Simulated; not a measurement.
**Optical spectrum of Bi2Te2PbS2 (Aleksite 7 layer), level by level**

Settings are changed, step by step, from a base run on Bi2Te2PbS2 (Aleksite 7 layer). The cell comes from an older database entry, whose edges can differ from later determinations, mostly by under a per cent.

Program: an electronic-structure code. Level of theory: DFT, PBE, plane-wave PAW, default files, scalar-relativistic, independent-particle optical response without local fields. Results are calculated unless marked as measured.

## 1. Set-up

It takes space group R-3m (No. 166, trigonal). The conventional cell has a = 4.270 Å, b = 4.270 Å, c = 40.413 Å, α = 90.00°, β = 90.00°, γ = 120.00°. Nearest to Bi lie 3 S at 3.02 Å and 3 Te at 3.04 Å. Nearest to Pb lie 6 S at 2.99 Å. Nearest to Te lie 3 Bi at 3.04 Å. Nearest to S lie 3 Pb at 2.99 Å and 3 Bi at 3.02 Å. Farther neighbours and most contacts between anions are not listed.

## 2. Spectrum

The spectrum is a sum over vertical transitions between filled and empty bands at the fixed density, so many empty bands are needed.

input.yaml

```yaml
crystal:
  lattice:
    - [2.13505, 1.2326716922, 13.4709566667]
    - [-2.13505, 1.2326716922, 13.4709566667]
    - [0.0, -2.4653433845, 13.4709566667]
  atoms:
    - { symbol: Bi, position: [0.41861, 0.41861, 0.41861] }
    - { symbol: Bi, position: [0.58139, 0.58139, 0.58139] }
    - { symbol: Pb, position: [0.0, 0.0, 0.0] }
    - { symbol: Te, position: [0.12934, 0.12934, 0.12934] }
    - { symbol: Te, position: [0.87066, 0.87066, 0.87066] }
    - { symbol: S, position: [0.70866, 0.70866, 0.70866] }
    - { symbol: S, position: [0.29134, 0.29134, 0.29134] }
kpoints:
  mp_grid: { grid: [6, 6, 6] }
scf:
  occupations: { method: fixed }
hamiltonian:
  xc: pbe
  pseudopotentials: { kind: paw }
output:
  optics:
    e_range: [0, 14]
    de: 0.05
    sigma: 0.1
    nscf_kmesh: { grid: [6, 6, 6] }
    bands: { spectra_wanted_up_to: 14 }
```

Command:

```bash
$ dft run input.yaml --threads 4 --pin off --max-ram 8192MiB --backend cpu --events-out ev --progress --plain --runs-dir out
```

Numbers of over 12 decimals in the logs are rounded to 6 here.

The log of the run:

```text
[...]
Crystal: 7 atoms, lattice volume = 212.718 Å³
Basis set: ecut = 420 eV, 4143 PW (Γ), FFT grids on a1−a3, a2−a3, a3
Bands: 53, of which v1, the nominal top of the filled ones, is band 44 counted from 1 (43 counted from 0)
[...]
Space group: R-3m (ITA 166), of the structure as read, at distance tolerance 6.0e-5 Å
k-points: 32 of 216
[...]
preconditioner: auto → Resta (q_TF=auto, 2.355 Å⁻¹)  ε∞=3.7  [insulator: Δε(μ)=0.336 eV  Ē_g=10.657 eV  n_scr=52 (ndim 8)  ℏωp=17.6 eV  f_vac=0.012  ε∞_Penn≈3.7]
[...]
SCF 1 converged in 11 iterations: F = -52466.088893 eV  dr2 = 1.64e-12
[...]
SCF converged after 11 iterations
Free energy (F): -52466.088893 eV
[...]
Fermi energy:    8.374087 eV
[...]
(head of the table of spectra)
# eps_inf(xx yy zz) = 22.426603 22.426603 20.432186
# eps_inf_bands = all
# eps_inf_summed_bands(xx yy zz) = 22.314630 22.314630 20.320238
# eps_inf_completed(xx yy zz) = 22.426603 22.426603 20.432186
# k_sum = mesh_cells
# eps2_relative_error = 0.0077
# eps_inf_relative_error = 0.0037
# f_sum_n_eff(xx yy zz) = 53.978398 53.978398 54.083663 of n_electrons = 88.000000
# f_sum_n_eff_momentum_only(xx yy zz) = 40.955901 40.955901 40.904283
# n_bands = 109
# n_bands_set_by = photon_energy
# valid_up_to_ev = 19.600181
# evaluated_top_ev = 59.300000
# all_electron_strengths = true
# band_completion = completed
# lanczos_steps = 8
# wanted_up_to_ev = 14.000000
# change_inside_cells = 0.0004 (estimated)
```

Wall time 3 min (4 threads of Arm Neoverse V2, shared host); peak memory 2.4 GiB.

Read-outs, printed or worked out from the files:

```
electronic dielectric constant ε∞, mean over x, y and z (by symmetry where fewer were run)                                                          : 21.76
absorption onset, first axis (α over 10⁴ cm⁻¹, or the direct gap if that lies higher)                                                               : 0.8661 eV
main peak of Im epsilon, first axis                                                                                                                 : 2.386 eV
photocurrent from vertical transitions in a film 500 nm thick on a perfect mirror (two passes), AM1.5G, no front reflection, all carriers collected : 55.66 mA/cm²
least direct gap on the mesh                                                                                                                        : 0.3348 eV
bands summed                                                                                                                                        : 109
spectra valid up to                                                                                                                                 : 19.60 eV
program's estimate of the k-sum error in Im epsilon                                                                                                 : 0.77 %
electrons in the f-sum                                                                                                                              : 53.98
```

The Im ε by photon energy; read off at these points:

| photon energy (eV) | E ∥ x or y | E ∥ z |
| --- | --- | --- |
| 0.00 | 0 | 0 |
| 0.50 | 0.151 | 0.991 |
| 1.00 | 1.95 | 1.57 |
| 1.50 | 10.5 | 10.5 |
| 2.00 | 35.6 | 16.0 |
| 2.40 | 54.3 | 46.0 |
| 2.50 | 49.4 | 54.1 |
| 3.00 | 22.6 | 32.2 |
| 3.50 | 13.8 | 15.2 |
| 4.00 | 7.67 | 7.90 |
| 4.50 | 4.70 | 5.07 |
| 5.00 | 3.02 | 3.02 |
| 5.50 | 2.26 | 2.49 |
| 6.00 | 2.02 | 2.04 |
| 6.50 | 2.32 | 2.24 |
| 7.00 | 4.09 | 3.73 |
| 7.50 | 5.36 | 4.58 |
| 8.00 | 3.80 | 4.93 |
| 8.50 | 2.95 | 3.41 |
| 9.00 | 2.30 | 2.56 |
| 9.50 | 1.94 | 1.96 |
| 10.00 | 1.62 | 1.74 |
| 10.50 | 1.50 | 1.57 |
| 11.00 | 1.45 | 1.38 |
| 11.50 | 1.23 | 1.20 |
| 12.00 | 1.12 | 0.961 |
| 12.50 | 1.03 | 0.903 |
| 13.00 | 0.820 | 0.812 |
| 13.50 | 0.753 | 0.737 |
| 14.00 | 0.673 | 0.662 |

The Im ε (E ∥ x or y) has its highest peak at 2.4 eV. 

## 3. Functional LDA

The cell stays as it is, so only the potential changes with the functional.

This step: DFT, LDA, plane-wave PAW, default files, scalar-relativistic, independent-particle optical response without local fields.

input.yaml: that of step 2 with these lines changed.

```diff
@@ -18,3 +18,3 @@
 hamiltonian:
-  xc: pbe
+  xc: lda
   pseudopotentials: { kind: paw }
```

The log of the run:

```text
[...]
Crystal: 7 atoms, lattice volume = 212.718 Å³
Basis set: ecut = 420 eV, 4143 PW (Γ), FFT grids on a1−a3, a2−a3, a3
Bands: 53, of which v1, the nominal top of the filled ones, is band 44 counted from 1 (43 counted from 0)
[...]
k-points: 32 of 216
[...]
SCF 1 converged in 11 iterations: F = -51169.884485 eV  dr2 = 5.02e-12
[...]
SCF converged after 11 iterations
Free energy (F): -51169.884485 eV
[...]
Fermi energy:    8.038498 eV
[...]
(head of the table of spectra)
# eps_inf(xx yy zz) = 24.739890 24.739890 22.705543
# eps_inf_bands = all
# eps_inf_summed_bands(xx yy zz) = 24.627069 24.627069 22.592695
# eps_inf_completed(xx yy zz) = 24.739890 24.739890 22.705543
# k_sum = mesh_cells
# eps2_relative_error = 0.0023
# eps_inf_relative_error = 0.0037
# f_sum_n_eff(xx yy zz) = 53.980325 53.980325 54.082382 of n_electrons = 88.000000
# f_sum_n_eff_momentum_only(xx yy zz) = 40.988380 40.988380 40.937279
# n_bands = 109
# n_bands_set_by = photon_energy
# valid_up_to_ev = 19.616032
# evaluated_top_ev = 59.100000
# all_electron_strengths = true
# band_completion = completed
# lanczos_steps = 8
# wanted_up_to_ev = 14.000000
# change_inside_cells = 0.0004 (estimated)
```

The job ended after 5.8 min (4 threads; peak memory 2.5 GiB).

Read-outs, printed or worked out from the files:

* electronic dielectric constant ε∞, mean over x, y and z (by symmetry where fewer were run): 24.06
* absorption onset, first axis (α over 10⁴ cm⁻¹, or the direct gap if that lies higher): 0.7711 eV
* main peak of Im epsilon, first axis: 2.290 eV
* photocurrent from vertical transitions in a film 500 nm thick on a perfect mirror (two passes), AM1.5G, no front reflection, all carriers collected: 58.99 mA/cm²
* least direct gap on the mesh: 0.2324 eV
* spectra valid up to: 19.62 eV
* program's estimate of the k-sum error in Im epsilon: 0.23 %

The runs together, line E ∥ x or y. The Im ε, E ∥ x or y by photon energy; read off at these points:

| photon energy (eV) | base run | functional LDA |
| --- | --- | --- |
| 0.00 | 0 | 0 |
| 0.50 | 0.151 | 0.429 |
| 1.00 | 1.95 | 3.32 |
| 1.50 | 10.5 | 15.4 |
| 2.00 | 35.6 | 46.4 |
| 2.30 | 52.0 | 57.1 |
| 2.40 | 54.3 | 51.9 |
| 2.50 | 49.4 | 43.3 |
| 3.00 | 22.6 | 21.5 |
| 3.50 | 13.8 | 12.5 |
| 4.00 | 7.67 | 6.97 |
| 4.50 | 4.70 | 4.26 |
| 5.00 | 3.02 | 2.63 |
| 5.50 | 2.26 | 2.22 |
| 6.00 | 2.02 | 2.02 |
| 6.50 | 2.32 | 2.32 |
| 7.00 | 4.09 | 4.52 |
| 7.50 | 5.36 | 4.92 |
| 8.00 | 3.80 | 3.74 |
| 8.50 | 2.95 | 2.83 |
| 9.00 | 2.30 | 2.23 |
| 9.50 | 1.94 | 1.90 |
| 10.00 | 1.62 | 1.59 |
| 10.50 | 1.50 | 1.48 |
| 11.00 | 1.45 | 1.41 |
| 11.50 | 1.23 | 1.19 |
| 12.00 | 1.12 | 1.09 |
| 12.50 | 1.03 | 1.02 |
| 13.00 | 0.820 | 0.814 |
| 13.50 | 0.753 | 0.733 |
| 14.00 | 0.673 | 0.676 |

ε∞ goes from 21.8 to 24.1, the least direct gap goes from 0.335 to 0.232 eV, the onset goes from 0.866 to 0.771 eV and the main peak goes from 2.39 to 2.29 eV, at 2.0 times the base run's time.

## 4. Functional r2SCAN

r2SCAN is a meta-GGA; through the kinetic-energy density it tends to open gaps somewhat over a GGA.

This step: DFT, r2SCAN, plane-wave PAW, default files, scalar-relativistic, independent-particle optical response without local fields.

input.yaml: that of step 3 with these lines changed.

```diff
@@ -18,3 +18,3 @@
 hamiltonian:
-  xc: lda
+  xc: r2scan
   pseudopotentials: { kind: paw }
```

The log of the run:

```text
[...]
Crystal: 7 atoms, lattice volume = 212.718 Å³
Basis set: ecut = 500 eV, 5443 PW (Γ), FFT grids on a1−a3, a2−a3, a3, exchange–correlation on 128×128×400 points (64 copies of the dense FFT grid, shifted against one another)
Bands: 53, of which v1, the nominal top of the filled ones, is band 44 counted from 1 (43 counted from 0)
[...]
k-points: 32 of 216
[...]
SCF 1 converged in 11 iterations: F = -52547.214627 eV  dr2 = 2.76e-12
[...]
SCF converged after 11 iterations
Free energy (F): -52547.214627 eV
[...]
Fermi energy:    8.248651 eV
[...]
(head of the table of spectra)
# eps_inf(xx yy zz) = 18.636075 18.636075 16.916927
# eps_inf_bands = all
# eps_inf_summed_bands(xx yy zz) = 18.529040 18.529040 16.809952
# eps_inf_completed(xx yy zz) = 18.636075 18.636075 16.916927
# k_sum = mesh_cells
# eps2_relative_error = 0.0067
# eps_inf_relative_error = 0.0037
# f_sum_n_eff(xx yy zz) = 56.643548 56.643548 56.762093 of n_electrons = 88.000000
# f_sum_n_eff_momentum_only(xx yy zz) = 39.016150 39.016150 38.973042
# n_bands = 109
# n_bands_set_by = photon_energy
# valid_up_to_ev = 20.511175
# evaluated_top_ev = 61.200000
# all_electron_strengths = true
# band_completion = completed
# lanczos_steps = 8
# wanted_up_to_ev = 14.000000
# change_inside_cells = 0.0003 (estimated)
```

Elapsed: 3.8 min, on 4 threads; peak memory 2.9 GiB; 15 min of CPU time.

Read-outs, printed or worked out from the files:

* electronic dielectric constant ε∞, mean over x, y and z (by symmetry where fewer were run): 18.06
* absorption onset, first axis (α over 10⁴ cm⁻¹, or the direct gap if that lies higher): 1.097 eV
* main peak of Im epsilon, first axis: 2.637 eV
* photocurrent from vertical transitions in a film 500 nm thick on a perfect mirror (two passes), AM1.5G, no front reflection, all carriers collected: 46.82 mA/cm²
* least direct gap on the mesh: 0.5769 eV
* spectra valid up to: 20.51 eV
* program's estimate of the k-sum error in Im epsilon: 0.67 %
* electrons in the f-sum: 56.64

The runs together, line E ∥ x or y. The Im ε, E ∥ x or y by photon energy; read off at these points:

| photon energy (eV) | base run | functional r2SCAN |
| --- | --- | --- |
| 0.00 | 0 | 0 |
| 0.50 | 0.151 | 9.8e-4 |
| 1.00 | 1.95 | 0.535 |
| 1.50 | 10.5 | 3.88 |
| 2.00 | 35.6 | 18.6 |
| 2.40 | 54.3 | 39.2 |
| 2.50 | 49.4 | 45.4 |
| 2.65 | 37.8 | 49.3 |
| 3.00 | 22.6 | 29.4 |
| 3.50 | 13.8 | 17.4 |
| 4.00 | 7.67 | 10.8 |
| 4.50 | 4.70 | 6.43 |
| 5.00 | 3.02 | 3.91 |
| 5.50 | 2.26 | 2.37 |
| 6.00 | 2.02 | 2.07 |
| 6.50 | 2.32 | 1.97 |
| 7.00 | 4.09 | 2.27 |
| 7.50 | 5.36 | 4.05 |
| 8.00 | 3.80 | 5.04 |
| 8.50 | 2.95 | 3.56 |
| 9.00 | 2.30 | 2.89 |
| 9.50 | 1.94 | 2.34 |
| 10.00 | 1.62 | 1.94 |
| 10.50 | 1.50 | 1.61 |
| 11.00 | 1.45 | 1.53 |
| 11.50 | 1.23 | 1.48 |
| 12.00 | 1.12 | 1.27 |
| 12.50 | 1.03 | 1.15 |
| 13.00 | 0.820 | 1.00 |
| 13.50 | 0.753 | 0.831 |
| 14.00 | 0.673 | 0.787 |

ε∞ goes from 21.8 to 18.1, the least direct gap goes from 0.335 to 0.577 eV, the onset goes from 0.866 to 1.10 eV and the main peak goes from 2.39 to 2.64 eV, at 1.3 times the base run's time.

(Continued in part 2 of 2.)

[Logs are printed without paths, hosts, clocks, repeated set-up lines and the standing remarks that a program may print on its own settings, such as how far it seeks lower states.]

[Hosts, paths, dates, database ids (printed as entryN), source tags and the programs' standing remarks are cut or masked in the printed files.]
